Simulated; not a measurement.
# CaO (Lime, Fm-3m): gap on mesh against volume, fitted and tested on a withheld row

System: CaO (Lime, Fm-3m), 1 O and 1 Ca in the cell. From the study “CaO (Lime, Fm-3m): zone-centre modes under pressure”.

Method: DFT PBE, scalar-relativistic, plane waves, PAW; PAW set soft_1. Settings shared by all rows: cutoff 420 eV, 8×8×8 k-mesh. Only the zone centre was solved, so an instability at another wavevector cannot show here.

Each row is one cell with its response, relaxed at fixed volume as far as symmetry leaves anything free; energies are extrapolated to zero smearing, and E0 is that at rest; shape and atoms are relaxed in each cell where symmetry leaves them free.

Results; the value marked ? is withheld:

```
volume (Å³/atom)  gap on mesh (eV)
          12.683                 ?
          12.965           3.62560
          13.246           3.63739
          13.528           3.64649
           13.81           3.65320
          13.951           3.65565
          14.092           3.65758
          14.374           3.65987
          14.656           3.66020
          14.937           3.65929
```

Choose a law, fit it, and give the withheld gap on mesh (volume = 12.683 Å³/atom).

**Law.** While the same band edges bound the gap, it moves smoothly with the deformation; a parabola in u = ln(V/13.951) holds the slope and its change. In symbols, E_g = c0 + c1 u + c2 u², with gap on mesh in eV.

**Fit.** Least squares on 9 rows gives c0 = 3.65562, c1 = 0.222571 and c2 = -2.5258.

```
volume (Å³/atom)          u  computed       fit  computed − fit
          12.965  -0.073298   3.62560  3.625736       -0.000136
          13.246  -0.051856   3.63739  3.637287        0.000103
          13.528   -0.03079   3.64649  3.646373        0.000117
           13.81  -0.010158   3.65320  3.653098        0.000102
          13.951          0   3.65565  3.655620        0.000030
          14.092   0.010056   3.65758  3.657603       -0.000023
          14.374    0.02987   3.65987  3.660015       -0.000145
          14.656   0.049299   3.66020  3.660454       -0.000254
          14.937    0.06829   3.65929  3.659040        0.000250
```

The slope at u = 0 is 0.223 eV per unit of ln V, the volume deformation potential of the gap.

**Prediction.** At volume = 12.683 Å³/atom, u = -0.095289, so the law predicts 3.611477 eV. The computed value is 3.61090 eV, 0.000577 below the prediction (under 0.1 % of it). The row lies beyond the fitted rows, so this is an extrapolation. The miss is 3.8 times the rms residual of the fit, 0.000150.

Measured cost of this study's runs, whether or not they are used above (PBE, CaO, 2 atoms, k-mesh 8×8×8, cutoff 420 eV), all on 4 threads of Arm Neoverse V1, shared host:

| run | runs | wall time |
| --- | --- | --- |
| cell relaxation | 2 | 0.94 to 1.3 s each |
| DFPT phonons and Raman tensors | 1 | 28 s |
| SCF | 9 | 0.35 to 0.99 s each |
| DFPT phonons | 9 | 2.6 to 8 s each |

[Logs are printed without paths, hosts, clocks, repeated set-up lines and the standing remarks that a program may print on its own settings, such as how far it seeks lower states.]

[Hosts, paths, dates, database ids (printed as entryN), source tags and the programs' standing remarks are cut or masked in the printed files.]
